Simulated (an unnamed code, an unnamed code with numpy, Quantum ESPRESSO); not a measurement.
# Rb2Te: band edges in two programs, part 4 of 4

How far can the band-edge numbers of Rb2Te be trusted? Compute them twice, with different programs.

Quantum ESPRESSO 7.5 and the unnamed code; DFT LDA, scalar-relativistic, plane waves, GBRV ultrasoft pseudopotentials (the session's first sound run).

So far. Step 6 (Deformation potentials, Quantum ESPRESSO): One per cent more volume, by uniform scaling, moves the gap of 1.81 eV by -15 meV. Step 7 (Zone-centre phonons and dielectric response, Quantum …): The ε∞ is isotropic, 3.62. Mean Born charge (rows field, columns displacement), before the sum rule: Rb1 0.94, Te3 -1.88 e.

### 8. Modes, infrared intensities and the static constant, Quantum ESPRESSO

The dynamical matrix is diagonalised with the sum rule, and the modes' dipoles give the ionic part of the static constant.

The input, dynmat.in:

```
 &input
    fildyn='g.dyn',
    asr='simple',
    fileig='dynmat.eig',
    lperm=.true.,
 /
```

Run with:

```bash
dynmat.x -in dynmat.in > dynmat.out
```

Numbers of over 12 decimals in the logs are rounded to 6 here.

The program printed:

```text
[banner, memory and clock lines left out]
Program DYNMAT v.7.5

     Reading Dynamical Matrix from file g.dyn
     ...Force constants read
     ...epsilon and Z* read
     A direction for q was not specified:TO-LO splitting will be absent

     Polarizability (A^3 units)
     multiply by 0.533676 for Clausius-Mossotti correction
        29.401091   -0.000000   -0.000000
        -0.000000   29.401091   -0.000000
        -0.000000   -0.000000   29.401091

     IR activities are in (D/A)^2/amu units

# mode   [cm-1]    [THz]      IR
    1     -0.00   -0.0000    0.0000
    2      0.00    0.0000    0.0000
    3      0.00    0.0000    0.0000
    4     76.09    2.2812    0.0000
    5     76.09    2.2812    0.0000
    6     76.09    2.2812    0.0000
    7     91.04    2.7292    1.1214
    8     91.04    2.7292    1.1214
    9     91.04    2.7292    1.1214

Electronic dielectric permittivity tensor (relative, adimensional)
         3.621389   -0.000000   -0.000000
        -0.000000    3.621389   -0.000000
        -0.000000   -0.000000    3.621389

 ... with zone-center polar mode contributions
         5.668959   -0.000000    0.000000
        -0.000000    5.668959    0.000000
         0.000000    0.000000    5.668959

0    -0.240705   0.000000   )
 ( -0.017952   0.000000    -0.453070   0.000000    -0.240705   0.000000   )
 (  0.024048   0.000000     0.606942   0.000000     0.322453   0.000000   )
     freq (    9) =       2.729178 [THz] =      91.035567 [cm-1]
 (  0.009735   0.000000     0.240508   0.000000    -0.453425   0.000000   )
 (  0.009735   0.000000     0.240508   0.000000    -0.453425   0.000000   )
 ( -0.013042   0.000000    -0.322189   0.000000     0.607418   0.000000   )
 **************************************************************************
```

Unit eigenvectors of the mass-weighted matrix after the sum rule; no LO-TO term. The modes at Γ (shares of kinetic energy by element, %):

```
mode  frequency (cm⁻¹)           symmetry  Rb %  Te %
   1               0.0   T_1u G_15 G_4- I    57    43
   2               0.0   T_1u G_15 G_4- I    57    43
   3               0.0   T_1u G_15 G_4- I    57    43
   4              76.1  T_2g G_25' G_5+ R   100     0
   5              76.1  T_2g G_25' G_5+ R   100     0
   6              76.1  T_2g G_25' G_5+ R   100     0
   7              91.0   T_1u G_15 G_4- I    43    57
   8              91.0   T_1u G_15 G_4- I    43    57
   9              91.0   T_1u G_15 G_4- I    43    57
```

Each mode apart, no LO-TO term. Infrared lines, with heights relative to the strongest:

```
position (cm⁻¹)  lines merged              label  IR intensity, relative
             76             3  T_2g G_25' G_5+ R                     0.0
             91             3   T_1u G_15 G_4- I                     100
```

ε₀ (ions relaxed, fixed cell):

```
5.67 0.00 0.00
0.00 5.67 0.00
0.00 0.00 5.67
```

The highest mode in this list at Γ, 91.0 cm⁻¹, has its largest share on Te (57 % of the kinetic energy). The infrared spectrum is led by the line at 91 cm⁻¹ (T_1u G_15 G_4- I).

### 9. Bands over the whole zone, the unnamed code

This step: DFT LDA, scalar-relativistic, plane waves, PAW (unnamed code).

The input, input.yaml:

```yaml
crystal:
  lattice:
    - [0.0, 4.130512711, 4.130512711]
    - [4.130512711, 0.0, 4.130512711]
    - [4.130512711, 4.130512711, 0.0]
  atoms:
    - { symbol: Rb, position: [0.25, 0.25, 0.25] }
    - { symbol: Rb, position: [0.75, 0.75, 0.75] }
    - { symbol: Te, position: [0.0, 0.0, 0.0] }
kpoints:
  mp_grid: { grid: [6, 6, 6] }
  band_path:
    path:
      - [[0.0, 0.0, 0.0], [0.5, 0.0, 0.5], [0.625, 0.25, 0.625]]
      - [[0.375, 0.375, 0.75], [0.0, 0.0, 0.0], [0.5, 0.5, 0.5], [0.5, 0.25, 0.75], [0.5, 0.0, 0.5]]
    npoints: 8
hamiltonian:
  xc: lda
scf:
  occupations: { method: gaussian, width: 0.01 }
  n_extra_bands: 9
output:
  eigenvalues: true
  boltztrap: { nscf_kmesh: [12, 12, 12] }
checkpoint:
  read: start.run
  write: ck
  compress: false
  write_wavefunctions: false
  write_every: 100000
```

Run with:

```bash
dft run input.yaml --threads 4 --pin off --max-ram 9216MiB --backend cpu --events-out ev --progress --plain --runs-dir out
```

The program printed:

```text
scf.n_extra_bands = 9 over 17 filled bands (N_el = 34.0): the run solves 26 bands
Engine: dft, aarch64-unknown-linux-gnu
Pseudopotentials: kind: paw
Pseudopotential: Rb, paw, valence charge 9, recommended cutoff 420 eV (normal), Rb.paw
Pseudopotential: Te, paw, valence charge 16, recommended cutoff 420 eV (normal), Te.paw
Functional definition: SPW92
  exchange = slater_x
  correlation = pw_c
Crystal: 3 atoms, lattice volume = 140.942 Å³
[...]
--- Band table (eV; the first three rows and the last of 16) ---
  k-point 0: bands = [... 13 lower, -5.5112, 2.9187, 2.9187, 2.9187, 5.0473, 7.4529, 7.4529, 9.7344, ... 5 higher]
  k-point 1: bands = [... 13 lower, -5.4174, 2.7407, 2.9639, 2.9639, 5.6047, 7.5156, 7.5156, 9.0506, ... 5 higher]
  k-point 2: bands = [... 13 lower, -5.2574, 2.5719, 3.0571, 3.0571, 6.5431, 7.7129, 7.7129, 8.0676, ... 5 higher]
  k-point 15: bands = [... 13 lower, -5.1317, 2.5175, 2.9827, 3.2314, 6.1589, 7.4532, 8.2080, 8.8347, ... 5 higher]
[key lines of the parts left out:]
SCF converged after 2 iterations
Free energy (F): -13171.767100 eV
Fermi energy:    4.143021 eV
```

The job ended after 2.9 s (4 threads; peak memory 0.41 GiB; 11 s of CPU time).

This step gave:

```
free energy                         : -13171.7671 eV
energy per atom                     : -4390.5890 eV
gap on the ground-state mesh        : 1.809 eV
direct gap on the ground-state mesh : 2.129 eV
```

The electronic bands at the labelled points (eV, zero at the Fermi level of the run; v1 is the highest filled band, c1 the lowest empty one):

```
    point     v3     v2     v1    c1    c2    c3    c4
        Γ  -1.22  -1.22  -1.22  0.90  3.31  3.31  5.59
  halfway  -1.66  -1.06  -1.06  2.24  3.00  3.71  4.17
        X  -1.84  -0.90  -0.90  1.90  2.99  4.33  4.98
  halfway  -1.78  -0.98  -0.91  1.94  3.08  4.38  4.72
        U  -1.61  -1.15  -0.94  2.08  3.29  4.38  4.50
jump to K  -1.61  -1.15  -0.94  2.08  3.29  4.38  4.50
  halfway  -1.53  -1.14  -1.11  2.31  3.32  3.48  4.62
        Γ  -1.22  -1.22  -1.22  0.90  3.31  3.31  5.59
  halfway  -1.51  -1.13  -1.13  1.96  3.46  3.46  4.44
        L  -1.60  -1.04  -1.04  2.96  3.13  3.73  3.73
  halfway  -1.50  -1.23  -0.98  2.42  3.40  3.96  4.00
        W  -1.40  -1.40  -0.91  2.06  3.66  3.66  4.52
  halfway  -1.72  -1.06  -0.91  1.98  3.17  4.25  4.74
        X  -1.84  -0.90  -0.90  1.90  2.99  4.33  4.98
```

The path shows an indirect gap of 1.81 eV (valence top at X, conduction bottom at Γ). The least direct gap is 2.13 eV.

### 10. Effective masses, the unnamed code

input.yaml, the sections that differ from step 9:

```yaml
kpoints:
  mp_grid: { grid: [6, 6, 6] }
output:
  eigenvalues: true
  eigenstates:
    kpoints:
      - [0.0, 0.0, 0.0]
      - [0.0, 0.005259132, 0.005259132]
      - [0.005259132, 0.0, 0.005259132]
      - [0.005259132, 0.005259132, 0.0]
      - [0.003718768, 0.003718768, 0.007437536]
      - [-0.003718768, 0.003718768, 0.0]
      - [0.003718768, 0.007437536, 0.003718768]
      - [-0.003718768, 0.0, 0.003718768]
      [... 151 more points cut here ...]
# crystal, hamiltonian, scf, checkpoint: as in step 9
```

The program printed:

```text
[...]
Crystal: 3 atoms, lattice volume = 140.942 Å³
Basis set: ecut = 420 eV, 2733 PW (Γ)
Bands: 26, of which v1, the nominal top of the filled ones, is band 17 counted from 1 (16 counted from 0)
Symmetry: 48 space group operations
[...]
k-points: 16 of 216
[...]
--- Band table (eV; the first three rows and the last of 16) ---
  k-point 0: bands = [... 13 lower, -5.5112, 2.9187, 2.9187, 2.9187, 5.0473, 7.4529, 7.4529, 9.7344, ... 5 higher]
  k-point 1: bands = [... 13 lower, -5.4174, 2.7407, 2.9639, 2.9639, 5.6047, 7.5156, 7.5156, 9.0506, ... 5 higher]
  k-point 2: bands = [... 13 lower, -5.2574, 2.5719, 3.0571, 3.0571, 6.5431, 7.7129, 7.7129, 8.0676, ... 5 higher]
  k-point 15: bands = [... 13 lower, -5.1317, 2.5175, 2.9827, 3.2314, 6.1589, 7.4532, 8.2080, 8.8347, ... 5 higher]
[key lines of the parts left out:]
SCF converged after 2 iterations
Free energy (F): -13171.767100 eV
Fermi energy:    4.143021 eV
```

Run time: 4.2 s. Hardware: 4 threads; peak memory 0.53 GiB; 16 s of CPU time.

Numbers from this step:

- gap: 1.809 eV
- least direct gap at the extrema: 2.129 eV

Principal masses from central differences at 0.008 and 0.03 1/Å; none where several bands meet, where no mass tensor could be fitted or where the gap at the point is too small for a parabola. Band extrema:

```
      band  point  k1    k2    k3  valleys in the zone  degeneracy  E - E_VBM (eV)  direct gap there (eV)  m1 (m_e)  m2 (m_e)  m3 (m_e)  DOS mass of one valley (m_e)  conductivity mass (m_e)  non-parabolicity (1/eV)
conduction      Γ   0     0     0                    1           1           1.809                  2.129     0.277     0.277     0.277                         0.277                    0.277                        -
conduction      X   0  -0.5  -0.5                    3           1           2.805                  2.805     0.622      1.58      1.58                          1.16                     1.04                        -
   valence      X   0  -0.5  -0.5                    3           2               0                  2.805         -         -         -                             -                        -                        -
```

Cartesian directions of the cell. Directional masses, by row:

```
      band  point  branch from the edge  offset from the edge (eV)  m along 100 (m_e)  m along 010 (m_e)  m along 001 (m_e)  m along 110 (m_e)  m along 101 (m_e)  m along 011 (m_e)  m along 111 (m_e)
conduction      Γ                     1                          0              0.277              0.277              0.277              0.277              0.277              0.277              0.277
conduction      X                     1                          0              0.622               1.58               1.58              0.892              0.892               1.57               1.04
   valence      X                     1                          0               2.94                 23                 23                5.2                5.2               7.65               4.99
   valence      X                     2                          0               2.94              0.836              0.836                1.3                1.3              0.902               1.17
```

The refined gap is 1.809 eV, within a few meV of the value on the ground-state mesh. Spin–orbit coupling is left out, and with these heavy atoms it can move the edges and change the masses.

### 11. Transport from the interpolated bands, the unnamed code

This step: DFT LDA, scalar-relativistic, plane waves, PAW (unnamed code with numpy post-processing).

This step gave:

```yaml
electron_density_of_states_mass_at_300_k: 0.28 m_e, all valleys; rough where light
gap_used: 1.809 eV
```

Mean of the diagonal. Table of Seebeck coefficient by n-type doping:

```
n-type doping (cm^-3)  300 K (μV/K)  600 K (μV/K)  900 K (μV/K)
               1.0e17          -527          -619          -673
               1.0e18          -330          -422          -476
               3.0e18          -240          -328          -382
               1.0e19          -150          -230          -281
               3.0e19         -85.1          -148          -194
               1.0e20         -40.8           -79          -112
               3.0e20         -20.7         -41.1         -61.7
               1.0e21         -14.1         -30.9             -
```

Mean of the diagonal. Table of Seebeck coefficient by p-type doping:

```
p-type doping (cm^-3)  300 K (μV/K)  600 K (μV/K)  900 K (μV/K)
               1.0e17          1014          1069          1044
               1.0e18           816           870           894
               3.0e18           721           776           800
               1.0e19           618           672           696
               3.0e19           523           577           602
               1.0e20           419           474           498
               3.0e20           324           379           403
               1.0e21           221           275           299
```

Settings: bands on 12×12×12 points, 491 star functions (5 a point), sums on 77×77×77; no shift of the gap.

The thermal density-of-states mass of electrons, 0.28 mₑ, agrees with 0.28 mₑ from the curvature and the valley count.

### 12. Deformation potentials, the unnamed code

This step gave:

| Item | Value |
| --- | --- |
| conduction volume potential | -1.497 eV, from the deepest semicore band |
| valence volume potential | -0.017 eV, from the deepest semicore band |
| C44 | 5.7 GPa |
| effective acoustic potentials | 1.5 eV, electrons, as the scattering model takes them: the volume part, with a shear part where a uniaxial potential or b and d were obtained; below cubic symmetry the r.m.s. over the strain directions that were run, each counted once |
| volume deformation potential of the gap | -1.48 eV, dE_gap/dlnV |
| pressure coefficient of the gap | 97.6 meV/GPa |

Central differences at +-0.005; hydro per unit volume strain; trig: xy = yz = xz; mean over a degenerate set; potential at the nuclei: smooth potential under a Gaussian of 0.2 Å, mean over atoms; neither reference gives absolute potentials. Deformation, by row:

```
strain        band  point  kx (Å⁻¹)  ky (Å⁻¹)  kz (Å⁻¹)  dE/d(strain), from the electrostatic potential at the nuclei (eV)  the same from the deepest semicore band (eV)  lowest branch less the mean (eV)  highest branch less the mean (eV)
 hydro  conduction      Γ         0         0         0                                                             -0.484                                        -1.497                                 -                                  -
 hydro     valence      X    -0.761         0         0                                                              0.996                                        -0.017                                 0                                  0
    zz  conduction      Γ         0         0         0                                                             -0.483                                        -1.518                                 -                                  -
    zz     valence      X    -0.761         0         0                                                               0.62                                        -0.414                            -0.358                              0.358
    zz     valence      X         0         0    -0.761                                                              1.761                                         0.726                                 0                                  0
  trig  conduction      Γ         0         0         0                                                             -0.001                                         0.018                                 -                                  -
  trig     valence      X    -0.761         0         0                                                              0.001                                         0.019                            -1.546                              1.546
```

One per cent more volume, by uniform scaling, moves the gap of 1.81 eV by -15 meV.

### 13. Zone-centre phonons and dielectric response, the unnamed code

Phonons follow from the second derivative of the energy, found here by linear response.

This step: DFT LDA, scalar-relativistic, plane waves, PAW (unnamed code).

input.yaml, the sections that differ from step 10:

```yaml
scf:
  occupations: { method: fixed }
output:
  eigenvalues: true
phonons:
  method: dfpt
  dielectric: true
  rigid_motions: translations
# crystal, kpoints, hamiltonian: as in step 10
# checkpoint: removed
```

The program printed:

```text
[...]
Crystal: 3 atoms, lattice volume = 140.942 Å³
Basis set: ecut = 420 eV, 2733 PW (Γ), exchange–correlation on 80×80×80 points (8 copies of the dense FFT grid, shifted against one another)
Bands: 21, of which v1, the nominal top of the filled ones, is band 17 counted from 1 (16 counted from 0)
Symmetry: 48 space group operations
k-points: 46 of 216 (irreducible under 4 space group operations, time reversal used)
[...]
optical modes at Γ + LO–TO along q̂ = [1.0000, 0.0000, 0.0000]:
      ω (cm⁻¹)  modes    IR ((D/Å)²/amu)
[...]
optical modes at Γ + LO–TO along q̂ = [0.0000, 1.0000, 0.0000]:
      ω (cm⁻¹)  modes    IR ((D/Å)²/amu)
[...]
113.86      1             1.1217
  optical modes at Γ + LO–TO along q̂ = [0.0000, 0.0000, 1.0000]:
      ω (cm⁻¹)  modes    IR ((D/Å)²/amu)
         76.04      3             0.0000
         91.02      2             2.2435
        113.86      1             1.1217
[key lines of the parts left out:]
SCF converged after 8 iterations
Free energy (F): -13171.767100 eV
Fermi energy:    3.238631 eV
```

It took 24 s on 4 threads; peak memory 0.86 GiB.

This step gave:

| Item | Value |
| --- | --- |
| VBM k | 0, -0.5, -0.5 |
| CBM k | 0, 0, 0 |
| point group | m-3m |

ε∞:

```
3.63 0.00 0.00
0.00 3.63 0.00
0.00 0.00 3.63
```

ε₀ (ions relaxed, fixed cell):

```
5.68 0.00 0.00
0.00 5.68 0.00
0.00 0.00 5.68
```

Born charge (rows field, columns displacement) (e), principal values of the symmetric part by kind of site:

```
atom  atoms with these values    low  middle   high   mean
 Rb1                        2   0.94    0.94   0.94   0.94
 Te3                        1  -1.88   -1.88  -1.88  -1.88
```

In full for Rb1:

```
0.94 0.00 0.00
0.00 0.94 0.00
0.00 0.00 0.94
```

The ions raise the dielectric constant from 3.63 to 5.68, as means over the axes. At Γ itself the modes leave out the LO-TO term; with it the longitudinal polar modes lie above their transverse partners.

### 14. What came out

```json
{
 "gap": "1.81 (Quantum ESPRESSO), 1.81 (unnamed code) eV",
 "electron conductivity mass": "0.277 (Quantum ESPRESSO), 0.277 (unnamed code) mₑ",
 "Seebeck, n-type 1e19 cm⁻³, 300 K": "-149 (Quantum ESPRESSO), -150 (unnamed code) µV/K",
 "Seebeck, p-type 1e19 cm⁻³, 300 K": "617 (Quantum ESPRESSO), 618 (unnamed code) µV/K",
 "volume deformation potential of the gap": "-1.48 (Quantum ESPRESSO), -1.48 (unnamed code) eV",
 "pressure coefficient of the gap": "97 (Quantum ESPRESSO), 97.6 (unnamed code) meV/GPa",
 "bulk modulus": "15.2 (Quantum ESPRESSO), 15.2 (unnamed code) GPa",
 "C44": "5.6 (Quantum ESPRESSO), 5.7 (unnamed code) GPa",
 "ε∞": "3.62 (Quantum ESPRESSO), 3.63 (unnamed code)",
 "static dielectric constant": "5.67 (Quantum ESPRESSO), 5.68 (unnamed code)"
}
```

**Reading.** The gaps differ by 1 meV. Among the quantities of the table that exceed 0.2 in their units, and the masses, the largest relative difference is in the C44 (1.8 %), and the median over these 10 is 0.2 %. The programs use different potentials, which explains part of the differences. Potentials of a single edge depend on each program's reference level, so only differences of edges are ranked here. The runs shown took, of CPU time, 1.9 min in the unnamed code, on shared hosts. The structure was relaxed in Quantum ESPRESSO beforehand. The strained runs behind the potentials are not shown. Semilocal functionals usually give gaps that are too small, and light masses that are too light along with them. Spin–orbit coupling is left out, which can shift and split bands of the heavier elements.

[Launcher and loader lines and one remark on files are left out of these logs.]

[Logs are printed without paths, hosts, clocks, repeated set-up lines and the standing remarks that a program may print on its own settings, such as how far it seeks lower states.]

[Hosts, paths, dates, database ids (printed as entryN), source tags and the programs' standing remarks are cut or masked in the printed files.]
